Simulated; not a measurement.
**The hydrogen interstitial H_i (bond centre, by O) in Al2O3 (R-3c) at charge −1**

One charge state (−1) of a hydrogen interstitial in Al2O3 (R-3c), run in a cell of 80 host atoms with 1 H put in.

Calculated with an electronic-structure code; plane-wave PAW DFT, PBE; relaxation and single points of a defect supercell at fixed charge in a uniform background.

### 1. The structure

The cell holds 81 atoms: 32 Al, 48 O and 1 H. Cell: a = 10.361 Å, b = 10.361 Å, c = 10.361 Å, α = 55.3°, β = 55.3°, γ = 55.3°. It derives from Al2O3 (space group R-3c). Nearest the centre at fractional (0.526, 0.352, 0.449): H81 at 0.00 Å, Al2 at 0.94 Å, O49 at 0.94 Å, O18 at 2.15 Å, O47 at 2.21 Å, O20 at 2.25 Å, O26 at 2.25 Å, Al53 at 2.25 Å. The cell carries charge −1.

The host's dielectric constants go in as inputs: (3.29, 3.29, 3.26) for the electrons alone, (9.66, 9.66, 11.75) with the ions, from a response run on this crystal (DFPT, PBEsol) at that run's own cell.

The cell's shortest repeat is 9.6 Å.

### 2. Relaxing the atoms, PBE

Each atom starts 0.05 Å or so off its site in a random direction. Forces are taken at the zone centre alone. The cell holds 1 electron more than the neutral one, with a uniform background that keeps it neutral on the whole.

Contents of qm1.relax_smeared/input.yaml:

```yaml
crystal:
  lattice:
    - [4.80788353, 2.77583285, 8.7484142]
    - [-4.80788353, 2.77583285, 8.7484142]
    - [0.0, -5.5516657, 8.7484142]
  atoms:
    - { symbol: Al, position: [0.32394385, 0.32394385, 0.32394385] }
    - { symbol: Al, position: [0.42605615, 0.42605615, 0.42605615] }
    - { symbol: Al, position: [0.07394385, 0.07394385, 0.07394385] }
    - { symbol: Al, position: [0.17605615, 0.17605615, 0.17605615] }
    - { symbol: O, position: [0.22192543, 0.02807457, 0.375] }
    - { symbol: O, position: [0.47192543, 0.125, 0.27807457] }
    - { symbol: O, position: [0.02807457, 0.375, 0.22192543] }
    - { symbol: O, position: [0.375, 0.22192543, 0.02807457] }
    - { symbol: O, position: [0.125, 0.27807457, 0.47192543] }
    - { symbol: O, position: [0.27807457, 0.47192543, 0.125] }
    - { symbol: Al, position: [0.32394385, 0.32394385, 0.82394385] }
    - { symbol: Al, position: [0.42605615, 0.42605615, 0.92605615] }
    - { symbol: Al, position: [0.07394385, 0.07394385, 0.57394385] }
    - { symbol: Al, position: [0.17605615, 0.17605615, 0.67605615] }
    - { symbol: O, position: [0.22192543, 0.02807457, 0.875] }
    - { symbol: O, position: [0.47192543, 0.125, 0.77807457] }
    - { symbol: O, position: [0.02807457, 0.375, 0.72192543] }
    - { symbol: O, position: [0.375, 0.22192543, 0.52807457] }
    - { symbol: O, position: [0.125, 0.27807457, 0.97192543] }
    - { symbol: O, position: [0.27807457, 0.47192543, 0.625] }
    - { symbol: Al, position: [0.32394385, 0.82394385, 0.32394385] }
    - { symbol: Al, position: [0.42605615, 0.92605615, 0.42605615] }
    - { symbol: Al, position: [0.07394385, 0.57394385, 0.07394385] }
    - { symbol: Al, position: [0.17605615, 0.67605615, 0.17605615] }
    - { symbol: O, position: [0.22192543, 0.52807457, 0.375] }
    - { symbol: O, position: [0.47192543, 0.625, 0.27807457] }
    - { symbol: O, position: [0.02807457, 0.875, 0.22192543] }
    - { symbol: O, position: [0.375, 0.72192543, 0.02807457] }
    - { symbol: O, position: [0.125, 0.77807457, 0.47192543] }
    - { symbol: O, position: [0.27807457, 0.97192543, 0.125] }
    - { symbol: Al, position: [0.32394385, 0.82394385, 0.82394385] }
    - { symbol: Al, position: [0.42605615, 0.92605615, 0.92605615] }
    - { symbol: Al, position: [0.07394385, 0.57394385, 0.57394385] }
    - { symbol: Al, position: [0.17605615, 0.67605615, 0.67605615] }
    - { symbol: O, position: [0.22192543, 0.52807457, 0.875] }
    - { symbol: O, position: [0.47192543, 0.625, 0.77807457] }
    - { symbol: O, position: [0.02807457, 0.875, 0.72192543] }
    - { symbol: O, position: [0.375, 0.72192543, 0.52807457] }
    - { symbol: O, position: [0.125, 0.77807457, 0.97192543] }
    - { symbol: O, position: [0.27807457, 0.97192543, 0.625] }
    - { symbol: Al, position: [0.82394385, 0.32394385, 0.32394385] }
    - { symbol: Al, position: [0.92605615, 0.42605615, 0.42605615] }
    - { symbol: Al, position: [0.57394385, 0.07394385, 0.07394385] }
    - { symbol: Al, position: [0.67605615, 0.17605615, 0.17605615] }
    - { symbol: O, position: [0.72192543, 0.02807457, 0.375] }
    - { symbol: O, position: [0.97192543, 0.125, 0.27807457] }
    - { symbol: O, position: [0.52807457, 0.375, 0.22192543] }
    - { symbol: O, position: [0.875, 0.22192543, 0.02807457] }
    - { symbol: O, position: [0.625, 0.27807457, 0.47192543] }
    - { symbol: O, position: [0.77807457, 0.47192543, 0.125] }
    - { symbol: Al, position: [0.82394385, 0.32394385, 0.82394385] }
    - { symbol: Al, position: [0.92605615, 0.42605615, 0.92605615] }
    - { symbol: Al, position: [0.57394385, 0.07394385, 0.57394385] }
    - { symbol: Al, position: [0.67605615, 0.17605615, 0.67605615] }
    - { symbol: O, position: [0.72192543, 0.02807457, 0.875] }
    - { symbol: O, position: [0.97192543, 0.125, 0.77807457] }
    - { symbol: O, position: [0.52807457, 0.375, 0.72192543] }
    - { symbol: O, position: [0.875, 0.22192543, 0.52807457] }
    - { symbol: O, position: [0.625, 0.27807457, 0.97192543] }
    - { symbol: O, position: [0.77807457, 0.47192543, 0.625] }
    - { symbol: Al, position: [0.82394385, 0.82394385, 0.32394385] }
    - { symbol: Al, position: [0.92605615, 0.92605615, 0.42605615] }
    - { symbol: Al, position: [0.57394385, 0.57394385, 0.07394385] }
    - { symbol: Al, position: [0.67605615, 0.67605615, 0.17605615] }
    - { symbol: O, position: [0.72192543, 0.52807457, 0.375] }
    - { symbol: O, position: [0.97192543, 0.625, 0.27807457] }
    - { symbol: O, position: [0.52807457, 0.875, 0.22192543] }
    - { symbol: O, position: [0.875, 0.72192543, 0.02807457] }
    - { symbol: O, position: [0.625, 0.77807457, 0.47192543] }
    - { symbol: O, position: [0.77807457, 0.97192543, 0.125] }
    - { symbol: Al, position: [0.82394385, 0.82394385, 0.82394385] }
    - { symbol: Al, position: [0.92605615, 0.92605615, 0.92605615] }
    - { symbol: Al, position: [0.57394385, 0.57394385, 0.57394385] }
    - { symbol: Al, position: [0.67605615, 0.67605615, 0.67605615] }
    - { symbol: O, position: [0.72192543, 0.52807457, 0.875] }
    - { symbol: O, position: [0.97192543, 0.625, 0.77807457] }
    - { symbol: O, position: [0.52807457, 0.875, 0.72192543] }
    - { symbol: O, position: [0.875, 0.72192543, 0.52807457] }
    - { symbol: O, position: [0.625, 0.77807457, 0.97192543] }
    - { symbol: O, position: [0.77807457, 0.97192543, 0.625] }
    - { symbol: H, position: [0.525524, 0.35206, 0.448988] }
  host:
    repeats: [2, 2, 2]
    atoms:
      - { symbol: Al, position: [0.64788771, 0.64788771, 0.64788771] }
      - { symbol: Al, position: [0.85211229, 0.85211229, 0.85211229] }
      # ... 8 more atoms of the perfect host
total_charge: -1
basis:
  ecutwfc: 420
  xc_grid: 2
hamiltonian:
  xc: pbe
  pseudopotentials: { kind: paw, paw: { folder: soft_1 } }
kpoints:
  mp_grid: { grid: [1, 1, 1] }
scf:
  occupations: { method: fermi_dirac, width: 0.01 }
  max_iter: 80
output:
  forces: true
  charged_corrections:
    epsilon: [3.29, 3.29, 3.26]
    static_epsilon: [9.66, 9.66, 11.75]
    defect_position: [0.525524, 0.35206, 0.448988]
relax:
  f_tol: 0.01
  max_steps: 80
  random_displacement: { amplitude: 0.05, seed: 3669 }
checkpoint:
  write: "../qm1.relax_smeared.run"
  compress: false
  write_wavefunctions: true
  write_every: 100000
```

Launch:

```console
dft run input.yaml --threads 4 --pin off --max-ram 7536MiB --backend cpu --events-out ev --progress --plain --runs-dir out
```

Numbers of over 12 decimals in the logs are rounded to 6 here.

What it wrote:

```text
[... repeated set-up lines and file paths are left out, and long positions are rounded to six places ...]
Engine: dft, aarch64-unknown-linux-gnu
Pseudopotentials: kind: paw
Pseudopotential: Al, paw, valence charge 3, recommended cutoff 420 eV (normal), soft_1/Al.paw
Pseudopotential: O, paw, valence charge 6, recommended cutoff 420 eV (normal), soft_1/O.paw
Pseudopotential: H, paw, valence charge 1, recommended cutoff 420 eV (normal), soft_1/H.paw
Functional definition: PBE
  parameter kappa = 0.804
  parameter beta = 0.066725
  exchange = pbe_x(kappa = kappa, mu = beta*pi^2/3)
  correlation = pbe_c(beta = beta)
Crystal: 81 atoms, lattice volume = 700.532 Å³
Basis set: ecut = 420 eV, 13721 PW (Γ), exchange–correlation on 144×144×144 points (8 copies of the dense FFT grid, shifted against one another)
Bands: 274, of which v1, the nominal top of the filled ones, is band 193 counted from 1 (192 counted from 0)
Symmetry: 1 space group operations
k-points: 1
Non-local potential: Al, projectors of the file, l = 0: 2, l = 1: 2, l = 2: 1
Non-local potential: O, projectors of the file, l = 0: 2, l = 1: 2, l = 2: 1
Non-local potential: H, projectors of the file, l = 0: 2, l = 1: 1
PAW form: soft (Blöchl's): semilocal exchange-correlation on the pseudo side does not see the compensation charge
PAW one-centre angular grid: Al, 110 points (default); XC on 64 Gauss nodes
PAW one-centre angular grid: O, 110 points (default); XC on 64 Gauss nodes
PAW one-centre angular grid: H, 110 points (default); XC on 64 Gauss nodes
Initial density: superposition of atomic densities (chi_scale 0.1, normalization cell, long waves kept (reshape's long-wave potential 0.07 eV rms))
Initial wavefunctions: pseudopotential atomic-orbital guess
Functional: x = pbe(κ = 0.804, μ = 0.219515), c = pbe(β = 0.066725)
SCF iter   1: F=—  HF=-44570.150520 eV  |F-HF|=—  |Δ(HF+E_count)|=         —  Δρ=1.23e-1  dr2=1.00e2  ethr=3.10e-3  ⟨swp⟩=6.0  Hψ=1242  notcnv=0  defer=46
preconditioner: auto → Resta (q_TF=auto, 2.470 Å⁻¹)  ε∞=3.3  [insulator: Δε(μ)=1.469 eV  Ē_g=18.006 eV  σ=0.010 eV  W_gap=1.00  n_scr=174 (ndim 8)  ℏωp=27.5 eV  f_vac=0.000  D(μ)=0.00/eV (n_scr^D=0)  ε∞_Penn≈3.3]
SCF iter   2: F=—  HF=-44544.727711 eV  |F-HF|=—  |Δ(HF+E_count)|=    2.54e1  Δρ=4.22e-2  dr2=6.13e0  ethr=3.10e-3  ⟨swp⟩=3.0  Hψ=525  notcnv=0  defer=73
SCF iter   3: F=—  HF=-44543.893861 eV  |F-HF|=—  |Δ(HF+E_count)|=   8.34e-1  Δρ=2.12e-2  dr2=1.81e0  ethr=1.59e-3  ⟨swp⟩=2.0  Hψ=324  notcnv=0  defer=73
SCF iter   4: F=—  HF=-44543.834338 eV  |F-HF|=—  |Δ(HF+E_count)|=   5.95e-2  Δρ=3.83e-3  dr2=1.10e-1  ethr=4.69e-4  ⟨swp⟩=4.0  Hψ=411  notcnv=0  defer=73
SCF iter   5: F=—  HF=-44543.822787 eV  |F-HF|=—  |Δ(HF+E_count)|=   1.16e-2  Δρ=1.18e-3  dr2=5.60e-3  ethr=2.84e-5  ⟨swp⟩=6.0  Hψ=424  notcnv=0  defer=73
SCF iter   6: F=—  HF=-44543.828358 eV  |F-HF|=—  |Δ(HF+E_count)|=   5.57e-3  Δρ=3.09e-4  dr2=5.52e-4  ethr=1.45e-6  ⟨swp⟩=2.0  Hψ=517  notcnv=0  defer=73
SCF iter   7: F=—  HF=-44543.829244 eV  |F-HF|=—  |Δ(HF+E_count)|=   8.86e-4  Δρ=1.86e-4  dr2=1.87e-4  ethr=1.43e-7  ⟨swp⟩=2.0  Hψ=393  notcnv=0  defer=73
SCF iter   8: F=—  HF=-44543.829244 eV  |F-HF|=—  |Δ(HF+E_count)|=   5.02e-7  Δρ=2.98e-5  dr2=7.32e-6  ethr=4.83e-8  ⟨swp⟩=2.0  Hψ=390  notcnv=0  defer=73
SCF iter   9: F=-44543.829248 eV  HF=-44543.829249 eV  |F-HF|=3.45e-7  |Δ(HF+E_count)|=   5.20e-6  Δρ=1.26e-5  dr2=8.47e-7  ethr=6.48e-10  ⟨swp⟩=4.0  Hψ=857  notcnv=0
SCF 1 converged in 9 iterations: F = -44543.829248 eV  dr2 = 8.47e-7
  greatest PAW one-centre occupation: 0.886 electrons in one spin orbital (limit 2), on the O atom at site 48 (counted from 0), in its partial waves of l = 0
relax step   1: F+E_penalty+E_count = -44543.82924847 eV  Δ(F+E_penalty+E_count) = +0.000e0 eV  max|allowed force component| = 2.916e1 eV/Å  Δτ_max = 0.0000 Å  (9 SCF iters, dr2 threshold 2.50e-6 eV, accepted)
[... the SCF cycles and remarks between the steps are left out from here to the last step ...]
relax step   2: F+E_penalty+E_count = -44549.49205174 eV  Δ(F+E_penalty+E_count) = -5.663e0 eV  max|allowed force component| = 1.560e1 eV/Å  Δτ_max = 0.1063 Å  (6 SCF iters, dr2 threshold 1.00e-4 eV, accepted)
relax step   3: F+E_penalty+E_count = -44553.64079609 eV  Δ(F+E_penalty+E_count) = -4.149e0 eV  max|allowed force component| = 4.392e0 eV/Å  Δτ_max = 0.1973 Å  (6 SCF iters, dr2 threshold 1.00e-4 eV, accepted)
relax step   4: F+E_penalty+E_count = -44554.92600367 eV  Δ(F+E_penalty+E_count) = -1.285e0 eV  max|allowed force component| = 3.303e0 eV/Å  Δτ_max = 0.2000 Å  (6 SCF iters, dr2 threshold 1.00e-4 eV, accepted)
relax step   5: F+E_penalty+E_count = -44555.66655914 eV  Δ(F+E_penalty+E_count) = -7.406e-1 eV  max|allowed force component| = 3.128e0 eV/Å  Δτ_max = 0.1952 Å  (6 SCF iters, dr2 threshold 1.00e-4 eV, accepted)
relax step   6: F+E_penalty+E_count = -44556.43323262 eV  Δ(F+E_penalty+E_count) = -7.667e-1 eV  max|allowed force component| = 3.064e0 eV/Å  Δτ_max = 0.1949 Å  (6 SCF iters, dr2 threshold 1.00e-4 eV, accepted)
relax step   7: F+E_penalty+E_count = -44556.85512838 eV  Δ(F+E_penalty+E_count) = -4.219e-1 eV  max|allowed force component| = 7.994e-1 eV/Å  Δτ_max = 0.1949 Å  (5 SCF iters, dr2 threshold 1.00e-4 eV, accepted)
relax step   8: F+E_penalty+E_count = -44557.19474047 eV  Δ(F+E_penalty+E_count) = -3.396e-1 eV  max|allowed force component| = 8.477e-1 eV/Å  Δτ_max = 0.2000 Å  (5 SCF iters, dr2 threshold 4.35e-5 eV, accepted)
relax step   9: F+E_penalty+E_count = -44557.41417246 eV  Δ(F+E_penalty+E_count) = -2.194e-1 eV  max|allowed force component| = 8.263e-1 eV/Å  Δτ_max = 0.2000 Å  (5 SCF iters, dr2 threshold 4.89e-5 eV, accepted)
relax step  10: F+E_penalty+E_count = -44557.62591647 eV  Δ(F+E_penalty+E_count) = -2.117e-1 eV  max|allowed force component| = 9.229e-1 eV/Å  Δτ_max = 0.1905 Å  (5 SCF iters, dr2 threshold 1.00e-4 eV, accepted)
relax step  11: F+E_penalty+E_count = -44557.92159501 eV  Δ(F+E_penalty+E_count) = -2.957e-1 eV  max|allowed force component| = 1.082e0 eV/Å  Δτ_max = 0.1961 Å  (6 SCF iters, dr2 threshold 1.00e-4 eV, accepted)
relax step  12: F+E_penalty+E_count = -44558.23865277 eV  Δ(F+E_penalty+E_count) = -3.171e-1 eV  max|allowed force component| = 6.444e-1 eV/Å  Δτ_max = 0.1981 Å  (6 SCF iters, dr2 threshold 1.00e-4 eV, accepted)
relax step  13: F+E_penalty+E_count = -44558.36200287 eV  Δ(F+E_penalty+E_count) = -1.234e-1 eV  max|allowed force component| = 1.130e-1 eV/Å  Δτ_max = 0.0892 Å  (5 SCF iters, dr2 threshold 1.00e-4 eV, accepted)
relax step  14: F+E_penalty+E_count = -44558.36435934 eV  Δ(F+E_penalty+E_count) = -2.356e-3 eV  max|allowed force component| = 1.596e-2 eV/Å  Δτ_max = 0.0123 Å  (5 SCF iters, dr2 threshold 7.98e-7 eV, accepted)
SCF iter   1: F=—  HF=-44558.363976 eV  |F-HF|=—  |Δ(HF+E_count)|=         —  Δρ=9.76e-5  dr2=7.77e-5  ethr=1.18e-7  ⟨swp⟩=4.0  Hψ=643  notcnv=0  defer=77
SCF iter   2: F=—  HF=-44558.364466 eV  |F-HF|=—  |Δ(HF+E_count)|=   4.90e-4  Δρ=5.11e-5  dr2=2.08e-5  ethr=2.01e-8  ⟨swp⟩=2.0  Hψ=317  notcnv=0  defer=77
SCF iter   3: F=—  HF=-44558.364460 eV  |F-HF|=—  |Δ(HF+E_count)|=   5.96e-6  Δρ=1.65e-5  dr2=1.50e-6  ethr=5.40e-9  ⟨swp⟩=2.0  Hψ=342  notcnv=0  defer=77
SCF iter   4: F=—  HF=-44558.364460 eV  |F-HF|=—  |Δ(HF+E_count)|=   3.15e-7  Δρ=5.10e-6  dr2=1.44e-7  ethr=3.89e-10  ⟨swp⟩=2.0  Hψ=376  notcnv=0  defer=77
SCF iter   5: F=-44558.364460 eV  HF=-44558.364460 eV  |F-HF|=1.00e-9  |Δ(HF+E_count)|=   1.52e-8  Δρ=1.04e-6  dr2=6.60e-9  ethr=2.59e-11  ⟨swp⟩=4.0  Hψ=676  notcnv=0
SCF 15 converged in 5 iterations: F = -44558.364460 eV  dr2 = 6.60e-9
relax step  15: F+E_penalty+E_count = -44558.36445967 eV  Δ(F+E_penalty+E_count) = -1.003e-4 eV  max|allowed force component| = 2.210e-3 eV/Å  Δτ_max = 0.0015 Å  (5 SCF iters, accepted)
NSCF: frozen V_eff on 1 k-points
the band table was solved once a step of the walk had ended and its energy, with any forces and stress, was formed, with the checks that follow a solve (1287 applications of the Hamiltonian). They found nothing against the state; [...]
SCF converged after 5 iterations
Free energy (F): -44558.364460 eV
Harris-Foulkes:  -44558.364460 eV  (|F-HF|=1.00e-9)
Internal energy: -44558.364460 eV  (E = F + TS)
E sigma→0 (E₀):  -44558.364460 eV
Fermi energy:    11.657324 eV
--- Per-component energies (eV) ---
  E_band       = 441.430008
  E_kinetic    = 9132.319748
  E_local      = -15898.724894  (includes V_loc(G=0)·N_el)
  E_nonlocal   = 2806.483417
  E_hartree    = 6046.066435
  E_xc         = -4748.136577
  E_vxc        = -5462.070375  (∫ρ·V_xc dr)
  E_paw        = -22860.750315  (= ΣΔE_a)
  E_vpaw       = -2228.747633  (= ΣTr[D̂ρ^β])
  E_aug_tail   = 0.036811  (compensation charges beyond the density's cutoff)
  E_ewald      = -19035.659086
  E_smearing   = -0.000000  (= −TS)
  E_closure    = 0.000000  (closes the sum)
  E_deformation_potential = -18.183677  (in the stress; not in F)
  Σ components = -44558.364460   (vs F -44558.364460, Δ=0.00e0)
--- Forces (eV/Å), atoms counted from 1 ---
  atom   1  Al     0.00029098    -0.00104363     0.00005543
  atom   2  Al     0.00010082     0.00007894     0.00108776
  [... 15 atoms left out ...]
  atom  18  O     -0.00066458    -0.00049819    -0.00059075
  [... 1 atom left out ...]
  atom  20  O     -0.00025036     0.00089555     0.00008275
  [... 5 atoms left out ...]
  atom  26  O      0.00023859     0.00032720    -0.00071781
  [... 14 atoms left out ...]
  atom  41  Al    -0.00013202    -0.00020780    -0.00058749
  [... 5 atoms left out ...]
  atom  47  O      0.00017599     0.00007337    -0.00017694
  [... 1 atom left out ...]
  atom  49  O     -0.00142722    -0.00004094    -0.00024629
  [... 3 atoms left out ...]
  atom  53  Al    -0.00044957     0.00093410     0.00133603
  atom  54  Al     0.00004465     0.00040521    -0.00052595
  [... 26 atoms left out ...]
  atom  81  H      0.00110957    -0.00084701    -0.00035199
  max |Σ_I F_I| component: 1.21e-5 eV/Å
--- Charged-cell corrections in eV (Makov–Payne, q = -1.000 e, ε = [9.660, 9.660, 11.750]) ---
  F (periodic)     = -44558.364460  (uncorrected; the corrections below are reported, never added to it)
  E_corr1          = +0.227064  (monopole, q²α_M/2ε̄L, of the cell on which ε is isotropic)
  F Makov-Payne    = -44558.137396  (F + E_corr1; no measured alignment; for a localised charge, not one spread in a band: unchecked)
  no potential alignment in this run, which stands beside a crystal: run the host's input off dft write-host-input, and read the two finished runs by dft place-levels (neither reads a slab, a wire or a sheet, whose cell leaves a vacuum)
--- Band table (eV) ---
  k-point 0: bands = ["-11.6527", "-10.7113", "-10.7020", "-10.6080", [... 266 left out ...] "20.3189", "20.3190", "20.3355", "20.3357"]
--- Relaxed structure (15 steps of the walk, 15 accepted, 0 SCFs on fresh bases) ---
  F+E_penalty+E_count = -44558.36445967 eV   max|allowed force component| = 2.210e-3 eV/Å
  atoms:
    - { symbol: Al, position: [0.327690, 0.326071, 0.327286] }
    - { symbol: Al, position: [0.436384, 0.434754, 0.435987] }
    [... 15 atoms left out ...]
    - { symbol: O, position: [0.375120, 0.220719, 0.530171] }
    [... 1 atom left out ...]
    - { symbol: O, position: [0.261700, 0.467329, 0.638111] }
    [... 5 atoms left out ...]
    - { symbol: O, position: [0.468967, 0.636878, 0.261300] }
    [... 14 atoms left out ...]
    - { symbol: Al, position: [0.828046, 0.321651, 0.321735] }
    [... 5 atoms left out ...]
    - { symbol: O, position: [0.530571, 0.373493, 0.221941] }
    [... 1 atom left out ...]
    - { symbol: O, position: [0.638506, 0.260074, 0.468573] }
    [... 3 atoms left out ...]
    - { symbol: Al, position: [0.574171, 0.070904, 0.571925] }
    - { symbol: Al, position: [0.677863, 0.170324, 0.676328] }
    [... 26 atoms left out ...]
    - { symbol: H, position: [0.499979, 0.498410, 0.499586] }
```

Run time: 54 s. Hardware: 4 threads of Arm Neoverse V2, shared host; peak memory 0.95 GiB; 3.3 min of CPU time.

Relaxation path:

```
step  energy less that of the first step (eV)  largest force component (eV/Å)
   1                                   0.0000                         29.1605
   2                                  -5.6628                         15.5992
   3                                  -9.8115                          4.3920
   4                                 -11.0968                          3.3027
   5                                 -11.8373                          3.1278
   6                                 -12.6040                          3.0640
   7                                 -13.0259                          0.7994
   8                                 -13.3655                          0.8477
   9                                 -13.5849                          0.8263
  10                                 -13.7967                          0.9229
  11                                 -14.0923                          1.0816
  12                                 -14.4094                          0.6444
  13                                 -14.5328                          0.1130
  14                                 -14.5351                          0.0160
  15                                 -14.5352                          0.0022
```

The atoms that moved most (Å, from the sites as typed, ahead of the random displacement, the mean shift of all atoms taken out):

```
atom      dx      dy      dz  length
 H81  -0.824   0.056   1.499   1.711
Al73   0.010  -0.001  -0.290   0.290
 Al2   0.010  -0.001   0.252   0.253
 O49   0.154   0.008  -0.070   0.169
 O20  -0.054  -0.129  -0.070   0.157
 O26  -0.069   0.119  -0.070   0.155
 O57   0.089  -0.121   0.032   0.154
 O65   0.075   0.128   0.032   0.152
```

The largest force component ends at 0.0022 eV/Å, within the tolerance of 0.01 eV/Å. The energy fell by 14.54 eV, counted from the randomly displaced start.

Neighbours of H81 at the end:

```
atom  distance (Å)
Al73         1.670
 Al2         1.670
 O38         2.145
 O26         2.145
 O65         2.145
 O20         2.145
 O57         2.146
 O49         2.146
```

(Part 1 of 2 ends here.)

[Logs are printed without paths, hosts, clocks, repeated set-up lines and the standing remarks that a program may print on its own settings, such as how far it seeks lower states.]

[Hosts, paths, dates, database ids (printed as entryN), source tags and the programs' standing remarks are cut or masked in the printed files.]

[A defect's name tells the site on which it was built; relaxed atoms can leave that site.]

[For some hosts the program warned that the k-mesh of the response run may be too coarse for force constants and the static dielectric constant; such warnings are not shown here.]
